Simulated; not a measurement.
**RbCl (Pm-3m): relaxing the cell for a phonon run**

Task: relax RbCl (Pm-3m) tightly.

Calculated with an electronic-structure code; DFT LDA, scalar-relativistic, plane waves, PAW; PAW set soft_1.

### 1. The structure

It takes space group Pm-3m (No. 221, cubic). The conventional cell has a = 3.936 Å, b = 3.936 Å, c = 3.936 Å, α = 90.00°, β = 90.00°, γ = 90.00°. Rb has 8 Cl at 3.41 Å nearest. Cl has 8 Rb at 3.41 Å nearest. Farther neighbours and most contacts between anions are not listed.

### 2. A coarse first look

A quick single point on a coarse mesh tells whether the cell has a gap and how far it is from rest, which sets the k mesh and smearing that follow.

File input.yaml:

```yaml
crystal:
  lattice:
    - [3.93597051, 0.0, 0.0]
    - [0.0, 3.93597051, 0.0]
    - [0.0, 0.0, 3.93597051]
  atoms:
    - { symbol: Rb, position: [0.0, 0.0, 0.0] }
    - { symbol: Cl, position: [0.5, 0.5, 0.5] }
kpoints:
  mp_grid: { grid: [4, 4, 4] }
hamiltonian:
  xc: lda
  pseudopotentials: { kind: paw, paw: { folder: soft_1 }, xc_functional: pbe }
scf:
  occupations: { method: gaussian, width: 0.1 }
output:
  forces: true
  stress: true
  eigenvalues: true
```

Started as:

```console
> dft run input.yaml --threads 4 --pin off --max-ram 10240MiB --backend cpu --events-out ev --progress --plain --runs-dir out
```

Numbers of over 12 decimals in the logs are rounded to 6 here.

What it wrote:

```text
Engine: dft, aarch64-unknown-linux-gnu
Pseudopotentials: kind: paw
Pseudopotential: Rb, paw, valence charge 9, recommended cutoff 420 eV (normal), soft_1/Rb.paw
Pseudopotential: Cl, paw, valence charge 7, recommended cutoff 420 eV (normal), soft_1/Cl.paw
Functional definition: SPW92
  exchange = slater_x
  correlation = pw_c
Crystal: 2 atoms, lattice volume = 60.976 Å³
[...]
P = ⅓ Tr σ = -2.3218 GPa (-23.218 kbar)
--- Band table (eV; the first three rows and the last of 10) ---
  k-point 0: bands = [... 4 lower, -6.0278, 2.2668, 2.2668, 2.2668, 6.8869, 8.2883, 8.2883, 13.1895]
  k-point 1: bands = [... 4 lower, -5.9909, 1.4081, 2.2100, 2.2100, 8.2357, 8.7799, 9.5124, 12.8866]
  k-point 2: bands = [... 4 lower, -5.9533, 0.7554, 2.1498, 2.1498, 9.6492, 10.1699, 10.3307, 11.8341]
  k-point 9: bands = [... 4 lower, -6.3698, 1.0886, 1.0886, 1.0886, 11.6712, 11.6712, 11.6712, 11.8954]
[key lines of the parts left out:]
SCF converged after 7 iterations
Free energy (F): -4218.709051 eV
Fermi energy:    4.626045 eV
```

It took 1.3 s on 4 threads of Arm Neoverse V1, shared host; peak memory 0.4 GiB.

A gap read on the k-mesh alone can miss the band edges.

This step gave:

```
pressure           : -2.322 GPa
gap on the k-mesh  : 4.524 eV
volume per atom    : 30.49 Å³
direct gap on mesh : 4.620 eV
```

The coarse mesh shows a gap of 4.52 eV and a pressure of -2.3 GPa.

### 3. Relaxation

Harmonic phonons are second derivatives at a point where the forces vanish, and they are wanted at zero stress, so atoms and cell are relaxed first.

input.yaml, the sections that differ from step 2:

```yaml
kpoints:
  mp_grid: { grid: [6, 6, 6] }
scf:
  occupations: { method: gaussian, width: 0.02 }
relax:
  adjacent_minimum: "off"
  f_tol: 0.005
  max_steps: 80
  cell: { stress_tol: 0.05 }
# crystal, hamiltonian, output: as in step 2
```

What it wrote:

```text
[...]
Crystal: 2 atoms, lattice volume = 60.976 Å³
Basis set: ecut = 420 eV, 1213 PW (Γ)
Bands: 12, of which v1, the nominal top of the filled ones, is band 8 counted from 1 (7 counted from 0)
Symmetry: 48 space group operations
[...]
k-points: 20 of 216
[...]
SCF iter   1: F=—  HF=-4219.542091 eV  |F-HF|=—  |Δ(HF+E_count)|=         —  Δρ=4.44e-2  dr2=2.22e0  ethr=3.10e-3  ⟨swp⟩=8.3  Hψ=1739  notcnv=0
[...]
SCF iter   7: F=-4218.710591 eV  HF=-4218.710591 eV  |F-HF|=1.87e-10  |Δ(HF+E_count)|=   4.14e-8  Δρ=1.95e-6  dr2=7.42e-10  ethr=6.25e-10  ⟨swp⟩=7.0  Hψ=1403  notcnv=0
SCF 1 converged in 7 iterations: F = -4218.710591 eV  dr2 = 7.42e-10
[...]
relax step   1: F+E_penalty+E_count = -4218.71059061 eV  Δ(F+E_penalty+E_count) = +0.000e0 eV  max|allowed force component| = 3.155e-30 eV/Å  Δτ_max = 0.0000 Å  P = -2.334 GPa  Ω = 60.976 Å³  (7 SCF iters, dr2 threshold 1.00e-7 eV, accepted)
Crystal: 2 atoms, lattice volume = 57.574 Å³
Basis set: ecut = 420 eV, 1141 PW (Γ)
[...]
iter 1 solved again at ethr=1.47e-5 eV; its pass at ethr=3.10e-3 eV (dr2=2.35e-3 eV) is discarded
[...]
SCF iter   5: F=-4218.750765 eV  HF=-4218.750765 eV  |F-HF|=6.93e-9  |Δ(HF+E_count)|=   5.34e-7  Δρ=7.43e-6  dr2=1.95e-8  ethr=1.25e-9  ⟨swp⟩=7.0  Hψ=1372  notcnv=0
SCF 2 converged in 5 iterations: F = -4218.750765 eV  dr2 = 1.95e-8
relax step   2: F+E_penalty+E_count = -4218.75076519 eV  Δ(F+E_penalty+E_count) = -4.017e-2 eV  max|allowed force component| = 3.944e-30 eV/Å  Δτ_max = 0.0000 Å  P = -1.378 GPa  Ω = 57.574 Å³  energy of the carried Pulay correction = +9.832e-5 eV  (5 SCF iters, dr2 threshold 2.00e-7 eV, accepted)
Crystal: 2 atoms, lattice volume = 53.292 Å³
Basis set: ecut = 420 eV, 1021 PW (Γ)
[...]
SCF iter   6: F=-4218.764735 eV  HF=-4218.764735 eV  |F-HF|=4.50e-9  |Δ(HF+E_count)|=   1.05e-7  Δρ=2.59e-6  dr2=6.19e-9  ethr=1.25e-9  ⟨swp⟩=6.2  Hψ=1249  notcnv=0
SCF 3 converged in 6 iterations: F = -4218.764735 eV  dr2 = 6.19e-9
relax step   3: F+E_penalty+E_count = -4218.76473500 eV  Δ(F+E_penalty+E_count) = -1.397e-2 eV  max|allowed force component| = 4.766e-31 eV/Å  Δτ_max = 0.0000 Å  P = +0.493 GPa  Ω = 53.292 Å³  energy of the carried Pulay correction = +2.304e-4 eV  (6 SCF iters, dr2 threshold 2.00e-7 eV, accepted)
[...]
relax step   4: F+E_penalty+E_count = -4218.76613095 eV  Δ(F+E_penalty+E_count) = -1.396e-3 eV  max|allowed force component| = 5.916e-31 eV/Å  Δτ_max = 0.0000 Å  P = +0.008 GPa  Ω = 54.220 Å³  energy of the carried Pulay correction = +2.010e-4 eV  (4 SCF iters, dr2 threshold 2.00e-7 eV, accepted)
[...]
SCF iter   1: F=—  HF=-4218.765957 eV  |F-HF|=—  |Δ(HF+E_count)|=         —  Δρ=7.17e-5  dr2=3.52e-7  ethr=1.57e-6  ⟨swp⟩=3.6  Hψ=2490  notcnv=0
eigensolver tolerance schedule: the retry pair's looser diagonalisation over-reported the residual by 712.28 of it (diagonalisation noise at 0.56 of the residual, at the tolerance the schedule requests for it); recorded, not acted on — ethr = c·dr2/N_el stays at c = 1.0e-1
[...]
SCF iter   2: F=—  HF=-4218.765952 eV  |F-HF|=—  |Δ(HF+E_count)|=   4.14e-6  Δρ=3.51e-5  dr2=7.78e-8  ethr=2.20e-9  ⟨swp⟩=2.8  Hψ=435  notcnv=0
[...]
SCF iter   5: F=-4218.765952 eV  HF=-4218.765952 eV  |F-HF|=2.73e-12  |Δ(HF+E_count)|=  4.00e-11  Δρ=1.91e-7  dr2=4.14e-12  ethr=1.00e-12  ⟨swp⟩=6.5  Hψ=1105  notcnv=0
SCF 5 converged in 5 iterations: F = -4218.765952 eV  dr2 = 4.14e-12
relax step   5: F+E_penalty+E_count = -4218.76595246 eV  Δ(F+E_penalty+E_count) = +1.785e-4 eV  max|allowed force component| = 4.766e-31 eV/Å  Δτ_max = 0.0000 Å  P = +0.006 GPa  Ω = 54.220 Å³  stress off target by 6.26e-3 GPa  SCF on the basis re-selected at this cell (its energy is not comparable with the rows above)  (5 SCF iters)
basis re-selected at this cell: Δ(F+E_penalty+E_count) = +1.785e-4 eV, ΔP = -0.002 GPa vs the last step (what re-selecting the basis moved, of the pressure what is left beyond the Pulay correction that the steps carried, after the strain that the cell walked since its last selection, with what the two solves' SCF thresholds leave and, on support functions, any second-order correction that the steps lacked; it is no m [...]
SCF converged after 5 iterations
Free energy (F): -4218.765952 eV
[...]
Internal energy: -4218.765952 eV  (E = F + TS)
E sigma→0 (E₀):  -4218.765952 eV
Fermi energy:    5.943615 eV
[...]
--- Stress (GPa, compression-positive) ---
        0.006257       0.000000       0.000000
        0.000000       0.006257      -0.000000
       -0.000000      -0.000000       0.006257
  P = ⅓ Tr σ = 0.0063 GPa (0.063 kbar)
--- Band table (eV; the first three rows and the last of 20) ---
  k-point 0: bands = [... 4 lower, -4.7794, 3.3196, 3.3196, 3.3196, 8.4955, 9.1965, 9.1965, 14.5980]
  k-point 1: bands = [... 4 lower, -4.7514, 2.7560, 3.2720, 3.2720, 9.2453, 9.4439, 9.9403, 14.4185]
  k-point 2: bands = [... 4 lower, -4.6942, 1.8754, 3.1724, 3.1724, 10.1319, 10.7946, 11.4821, 13.9894]
  k-point 19: bands = [... 4 lower, -5.2379, 1.8243, 1.8243, 1.8243, 13.2705, 13.2705, 13.2705, 13.5526]
--- Relaxed structure (4 steps of the walk, 4 accepted, 1 SCFs on fresh bases) ---
  F+E_penalty+E_count = -4218.76595246 eV   max|allowed force component| = 4.766e-31 eV/Å   (the final SCF, on the basis selected at the relaxed cell)
  cell:  # Å, volume = 54.2196 Å³
    - [3.784879, 0, 0]
    - [0, 3.784879, 0]
    - [0, 0, 3.784879]
  atoms:
    - { symbol: Rb, position: [0, 0, 0] }
    - { symbol: Cl, position: [0.5, 0.5, 0.5] }
```

Elapsed: 1.9 s, on 4 threads; peak memory 0.43 GiB.

Relaxation path:

```csv
step,energy less that of the first step (eV),largest force component (eV/Å),pressure (GPa),volume (Å³)
1,0.0000,0.0000,-2.33,60.98
2,-0.0402,0.0000,-1.38,57.57
3,-0.0541,0.0000,0.49,53.29
4,-0.0555,0.0000,0.01,54.22
5*,-0.0554,0.0000,0.01,54.22
```

Relaxation steps marked * repeat the geometry before them on a plane-wave basis chosen anew for their cell, so energy and pressure can jump there.

The run keeps the 48 symmetry operations that it works with, so distortions that break them were not tested.

| conventional cell, symmetrised | before | after | change |
| --- | --- | --- | --- |
| a (Å) | 3.936 | 3.785 | -3.8 % |
| b (Å) | 3.936 | 3.785 | -3.8 % |
| c (Å) | 3.936 | 3.785 | -3.8 % |
| volume (Å³/atom) | 30.49 | 27.11 | -11.1 % |

The relaxed structure:

```
Rb Cl
1.0
     3.78488    0.00000    0.00000
     0.00000    3.78488    0.00000
     0.00000    0.00000    3.78488
Rb Cl
1 1
Direct
  0.00000 0.00000 0.00000
  0.50000 0.50000 0.50000
```

Numbers from this step:

- pressure: 0.006257 GPa
- gap on the k-mesh: 5.104 eV
- volume per atom: 27.11 Å³
- direct gap on mesh: 5.176 eV

In this step the volume went from 30.49 to 27.11 Å³/atom.

### 4. Relaxation

The relaxation is repeated from its end on the same settings, as a check that it has come to rest.

input.yaml, the sections that differ from step 3:

```yaml
crystal:
  lattice:
    - [3.7848793224, 0.0, 0.0]
    - [0.0, 3.7848793224, 0.0]
    - [0.0, 0.0, 3.7848793224]
  atoms:
    - { symbol: Rb, position: [0.0, 0.0, 0.0] }
    - { symbol: Cl, position: [0.5, 0.5, 0.5] }
output:
  forces: true
  stress: true
  eigenvalues: true
  write_density: true
  write_potential: true
  elf: true
  volumetric_format: npy
# kpoints, hamiltonian, scf, relax: as in step 3
```

What it wrote:

```text
[...]
Crystal: 2 atoms, lattice volume = 54.220 Å³
Basis set: ecut = 420 eV, 1045 PW (Γ)
Bands: 12, of which v1, the nominal top of the filled ones, is band 8 counted from 1 (7 counted from 0)
Symmetry: 48 space group operations
[...]
k-points: 20 of 216
[...]
k-point 19: bands = [... 4 lower, -5.2379, 1.8243, 1.8243, 1.8243, 13.2705, 13.2705, 13.2705, 13.5526]
--- Relaxed structure (1 steps of the walk, 1 accepted, 1 SCFs on fresh bases) ---
[...]
cell:  # Å, volume = 54.2196 Å³
    - [3.7848793224, 0.0, 0.0]
    - [0.0, 3.7848793224, 0.0]
    - [0.0, 0.0, 3.7848793224]
  atoms:
    - { symbol: Rb, position: [0.0, 0.0, 0.0] }
    - { symbol: Cl, position: [0.5, 0.5, 0.5] }
[key lines of the parts left out:]
SCF converged after 4 iterations
Free energy (F): -4218.765952 eV
Fermi energy:    5.943615 eV
P = ⅓ Tr σ = 0.0063 GPa (0.063 kbar)
```

The job ended after 0.91 s (4 threads; peak memory 0.42 GiB).

Little changed from the start: no atom moved by 0.005 Å and no cell edge by 0.1 %.

Valence density in the ac plane at fractional y = 0.000, with atoms of Rb within 0.2 Å of it. It is the smooth field of the valence electrons, not physical close to the nuclei.

Ten even steps from '0' (0.0 e/Å³) to '9' (2.0 e/Å³), each cell a mean:
```
89841000002599
99631000001479
54210000000134
11000000000011
00000000000000
00000000000000
00000000000000
00000000000000
10000000000001
43200000000123
87520000001358
99841000001599
68951000002698
```
Columns run along a (3.8 Å), rows up along c (3.8 Å). Atoms in or near the plane, at fractional coordinates: Rb at (0.00, 0.00).

Electrostatic potential energy in the ac plane at fractional y = 0.000, with atoms of Rb within 0.2 Å of it. With pseudopotentials it is smooth inside the atoms' cores, unlike the true potential.

Ten even steps from '0' (-124 eV) to '9' (10 eV), each cell a mean:
```
01489999999730
24789999999864
78899999999988
99999999999999
99999999999999
99999999999999
99999999999999
99999999999999
99999999999999
88999999999998
56899999999875
01589999999741
00389999999720
```
Columns run along a (3.8 Å; values clipped at the 3rd and 97th percentile), rows up along c (3.8 Å). Atoms in or near the plane, at fractional coordinates: Rb at (0.00, 0.00).

ELF in the ac plane at fractional y = 0.000, with atoms of Rb within 0.2 Å of it. It is the smooth field of the valence electrons, not physical close to the nuclei.

Ten even steps from '0' (0.01) to '9' (0.86), each cell a mean:
```
25998300048984
89996100027998
99962000003799
87520000000368
32100000000012
00000000000000
00000000000000
11000000000001
76410000000246
99851000002699
99985100016999
46997200048996
03898300059972
```
Columns run along a (3.8 Å), rows up along c (3.8 Å). Atoms in or near the plane, at fractional coordinates: Rb at (0.00, 0.00).

In this step the volume went from 27.11 to 27.11 Å³/atom.

### 5. Tight relaxation

Phonons need a cell at rest on their own settings, so the relaxation is repeated with tight tolerances on forces and stress on the k mesh and occupations of the first response run.

input.yaml, the sections that differ from step 4:

```yaml
kpoints:
  mp_grid: { grid: [8, 8, 8] }
scf:
  occupations: { method: fixed }
output:
  forces: true
  stress: true
  eigenvalues: true
relax:
  adjacent_minimum: "off"
  f_tol: 0.001
  max_steps: 60
  cell: { stress_tol: 0.01 }
# crystal, hamiltonian: as in step 4
```

What it wrote:

```text
[...]
Crystal: 2 atoms, lattice volume = 54.220 Å³
Basis set: ecut = 420 eV, 1045 PW (Γ)
Bands: 12, of which v1, the nominal top of the filled ones, is band 8 counted from 1 (7 counted from 0)
Symmetry: 48 space group operations
[...]
k-points: 35 of 512
[...]
k-point 34: bands = [... 4 lower, -5.2379, 1.8242, 1.8242, 1.8242, 13.2705, 13.2705, 13.2705, 13.5526]
--- Relaxed structure (1 steps of the walk, 1 accepted, 1 SCFs on fresh bases) ---
[...]
cell:  # Å, volume = 54.2196 Å³
    - [3.7848793224, 0.0, 0.0]
    - [0.0, 3.7848793224, 0.0]
    - [0.0, 0.0, 3.7848793224]
  atoms:
    - { symbol: Rb, position: [0.0, 0.0, 0.0] }
    - { symbol: Cl, position: [0.5, 0.5, 0.5] }
[key lines of the parts left out:]
SCF converged after 6 iterations
Free energy (F): -4218.766001 eV
Fermi energy:    3.391518 eV
P = ⅓ Tr σ = 0.0057 GPa (0.057 kbar)
```

Run time: 1.2 s. Hardware: 4 threads; peak memory 0.43 GiB; 4.1 s of CPU time.

Little changed from the start: no atom moved by 0.005 Å and no cell edge by 0.1 %.

This step gave:

```
pressure : 0.005657 GPa
```

The forces vanish by symmetry and the pressure is 0.006 GPa, within the tolerances set. The cell now holds 27.11 Å³/atom.

### 6. Results

| Item | Value |
| --- | --- |
| space group after relaxation (within 0.01 Å) | Pm-3m |
| lattice constant a | 3.785 Å |
| lattice constant b | 3.785 Å |
| lattice constant c | 3.785 Å |
| volume per atom | 27.1 Å³ |
| gap on the k-mesh | 5.10 eV |

**Reading.** The forces vanish by symmetry and the pressure is 0.006 GPa, within the tolerances set. The cell now holds 27.11 Å³/atom. The relaxation keeps the symmetry of its start, so it says nothing on stability against lower symmetry. The PAW files were made for PBE and serve the other functionals too.

[Logs are printed without paths, hosts, clocks, repeated set-up lines and the standing remarks that a program may print on its own settings, such as how far it seeks lower states.]

[Hosts, paths, dates, database ids (printed as entryN), source tags and the programs' standing remarks are cut or masked in the printed files.]
